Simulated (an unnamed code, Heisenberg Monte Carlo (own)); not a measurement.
# From J_ij to an ordering temperature, by hand: MnSb

Given the computed couplings of MnSb, work out by hand what they imply, and check the program's own numbers.

Program: the unnamed code. Level of theory: LDA; plane-wave spin-polarised DFT, collinear, default PAW files, exchange couplings from one run's states. Results are calculated unless marked as measured.

The database entry behind the starting cell differs from later determinations by our own check (a about 0.5 % long), so it need not match the best structure at ambient conditions.

In doubt: couplings from runs with rigid moments are approximate, which bears on exchange couplings and what follows from them.

### Step 1. The starting structure

Symmetry: P6_3/mmc, No. 194, hexagonal system. Conventional cell: a = 4.150 Å, b = 4.150 Å, c = 5.780 Å, α = 90.00°, β = 90.00°, γ = 120.00°. Mn has 6 Sb at 2.80 Å and 2 Mn at 2.89 Å nearest. Sb has 6 Mn at 2.80 Å nearest. Farther neighbours are not listed.

### Step 2. The couplings

Contents of input.yaml:

```yaml
crystal:
  lattice:
    - [4.15, 0.0, 0.0]
    - [-2.075, 3.5940054257, 0.0]
    - [0.0, 0.0, 5.78]
  atoms:
    - { symbol: Mn, position: [0.0, 0.0, 0.0], spin: 3.3 }
    - { symbol: Mn, position: [0.0, 0.0, 0.5], spin: 3.3 }
    - { symbol: Sb, position: [0.3333333333, 0.6666666667, 0.25] }
    - { symbol: Sb, position: [0.6666666667, 0.3333333333, 0.75] }
magnetization:
  spin_polarized: true
kpoints:
  mp_grid: { grid: [12, 12, 8] }
  band_path:
    path:
      - [0.0, 0.0, 0.0]
      - [0.5, 0.0, 0.0]
      - [0.3333333333, 0.3333333333, 0.0]
      - [0.0, 0.0, 0.0]
      - [0.0, 0.0, 0.5]
      - [0.5, 0.0, 0.5]
      - [0.3333333333, 0.3333333333, 0.5]
    npoints: 11
hamiltonian:
  xc: lda
scf:
  occupations: { method: fermi_dirac, width: 0.15 }
  lower_state_search: "off"
output:
  write_bands: true
  eigenstates:
    nscf_kmesh: { grid: [14, 14, 10] }
    top_band: c60
    exchange_couplings: { magnetic: [{ species: Mn }] }
checkpoint:
  read: ground.run
```

The run is started by

```bash
dft run input.yaml --threads 2 --pin off --max-ram 5120MiB --backend cpu --events-out ev --progress --plain --runs-dir out
```

Numbers of over 12 decimals in the logs are rounded to 6 here.

Log:

```text
[...]
k-point 0 ↑: bands = [... 26 lower, 9.3116, 9.3116, 10.0329, 10.0329, 11.3451, 12.1394, 12.1394, 13.9825, ... 7 higher]
  k-point 1 ↑: bands = [... 26 lower, 9.2515, 9.2515, 9.9463, 9.9463, 11.2580, 12.2810, 12.2810, 13.6999, ... 7 higher]
  k-point 2 ↑: bands = [... 26 lower, 9.1197, 9.1197, 9.7602, 9.7602, 11.0562, 12.6246, 12.6246, 12.7478, ... 7 higher]
  k-point 94 ↓: bands = [... 26 lower, 12.0652, 12.0652, 12.1653, 12.1653, 12.6966, 12.6966, 12.8583, 12.8583, ... 7 higher]
[key lines of the parts left out:]
SCF converged after 3 iterations
Magnetization: 6.4081 μB (33.2040 up, 26.7960 down)
Free energy (F): -20353.318905 eV
Fermi energy:    11.636339 eV
```

Run time: 2.2 min. Hardware: 2 threads of Arm Neoverse V2, shared host; peak memory 1.4 GiB; 4.3 min of CPU time.

No rotation is typed; constrained moments failed or did not fit here, and the run fell back to rigid ones.

This run about the ferromagnetic state, at rigid moments, gave the couplings below. The convention is E = −Σ J_ij e_i·e_j over ordered pairs of unit vectors, so every pair counts twice and J > 0 favours parallel moments. The Mn atoms that carry the moments see the same couplings, so one of them stands for all; s is +1 for neighbours whose moment is parallel in this state and −1 for opposed ones.

```csv
distance (Å),neighbours z,s,J (meV)
2.89,2,+1,13.4
4.15,6,+1,4.54
5.06,12,+1,-0.163
5.78,2,+1,-3.32
7.12,12,+1,0.09
7.19,6,+1,-0.491
7.75,12,+1,1.29
8.30,6,+1,0.0815
8.67,2,+1,-0.159
8.79,12,+1,-0.227
9.22,6,+1,0.568
9.22,6,+1,0.732
```

Shells beyond 9.22 Å are left out: from this cut on the running sum stays, over the next shells, within 2.5 % of the sum out to 11.4 Å, so closeness to the program's value is partly built in; the exercise shows the formula.

### Step 3. Mean-field temperature

Replace the neighbours of one spin by their thermal mean, ⟨e_j⟩ = s_j m ẑ. Since each pair enters the energy twice, the spin feels E = −h e_z with h = 2 J₀ m and J₀ = Σ z s J. A classical unit vector in this field has m = L(h/k_BT), and the Langevin function starts as L(x) ≈ x/3. A solution with m ≠ 0 first appears where 2 J₀/(3 k_BT) = 1.

| distance (Å) | z × s × J | term (meV) | running J₀ (meV) | 2 J₀/3k_B (K) |
| --- | --- | --- | --- | --- |
| 2.89 | 2 × (+1) × (13.4) | 26.8 | 26.8 | 207 |
| 4.15 | 6 × (+1) × (4.54) | 27.2 | 54.0 | 418 |
| 5.06 | 12 × (+1) × (-0.163) | -1.96 | 52.1 | 403 |
| 5.78 | 2 × (+1) × (-3.32) | -6.64 | 45.4 | 352 |
| 7.12 | 12 × (+1) × (0.09) | 1.08 | 46.5 | 360 |
| 7.19 | 6 × (+1) × (-0.491) | -2.95 | 43.6 | 337 |
| 7.75 | 12 × (+1) × (1.29) | 15.5 | 59.1 | 457 |
| 8.30 | 6 × (+1) × (0.0815) | 0.489 | 59.5 | 461 |
| 8.67 | 2 × (+1) × (-0.159) | -0.318 | 59.2 | 458 |
| 8.79 | 12 × (+1) × (-0.227) | -2.72 | 56.5 | 437 |
| 9.22 | 6 × (+1) × (0.568) | 3.41 | 59.9 | 464 |
| 9.22 | 6 × (+1) × (0.732) | 4.39 | 64.3 | 498 |

With k_B = 0.08617 meV/K: T = 2 × 64.31 / (3 × 0.08617) = 498 K. The program, summing all shells, gives 500 K.

### Step 4. A check against total energies

The energy of a collinear order is −Σ z s J a spin, with the signs s of that order. Summed by program over every pair out to 11.4 Å, against the free energies of self-consistent runs at a smearing of 0.15 eV (meV a magnetic atom, above «ferro ++»; q in fractions of the reciprocal vectors of the smallest cell):

| typed order | from the couplings | self-consistent | largest moment (μB) |
| --- | --- | --- | --- |
| antiferro q=(0,0,1/2) +−+− | 45.4 | 30.8 | 3.18 |
| antiferro q=(0,1/2,0) +−+− | 59.6 | 64.5 | 3.09 |
| antiferro q=(0,1/2,1/2) +−+− | 65.7 | 88.8 | 3.13 |
| antiferro q=(0,1/2,0) +−−+ | 99.2 | 94.4 | 3.21 |

### Step 5. Outcome

- J₀ from the table: 64.3 meV
- mean-field temperature by hand: 498 K
- mean-field temperature of the program: 500 K

In words: The table gives J₀ = 64.3 meV and a mean-field temperature of 498 K, 0.47 % from the program's value. Summed by distance, the neighbours at 4.15 Å support the order most, with 27.2 meV. The negative terms, 5 of 12, work against the order and lower J₀ by 14.6 meV together. The couplings miss the energies of the other orders by up to 47 %; leaving out the last 1 Å of pairs moves the sums by up to 1.85 meV. Fluctuations lower the estimate: 397 K by Tyablikov, 389 K by Monte Carlo (own code), smoothed heat-capacity peak and 433 K by its susceptibility peak, against 500 K in mean field.

Caveats: Couplings at another state differ pair by pair by 45 % of their summed size (both at rigid moments), so a Heisenberg model is only rough here. In sibling runs with other settings (strain; 6 of 6 at rigid moments) the mean-field temperature, where this order stays the lowest by its couplings, runs from 345 to 556 K. This exercise is set only for crystals whose listed pairs give the program's mean-field value within 4 %, so that agreement is no test of the method. Temperatures are for classical spins of fixed length. Couplings at rigid moments can miss size and sign. The cell is a database entry; whether it is the phase that this substance takes at low temperature was not checked, so the results belong to this structure alone. The program's own search for lower states was off in the run that this rests on.

[Logs and program files are shortened in this print: banners, set-up blocks, solver, clock and traceback lines can be left out without a mark of their own.]

[Logs are printed without paths, hosts, clocks, repeated set-up lines and the standing remarks that a program may print on its own settings, such as how far it seeks lower states.]

[Hosts, paths, dates, database ids (printed as entryN), source tags and the programs' standing remarks are cut or masked in the printed files.]

[Where a cell is said to come from a database of computed structures, the database is the Materials Project.]
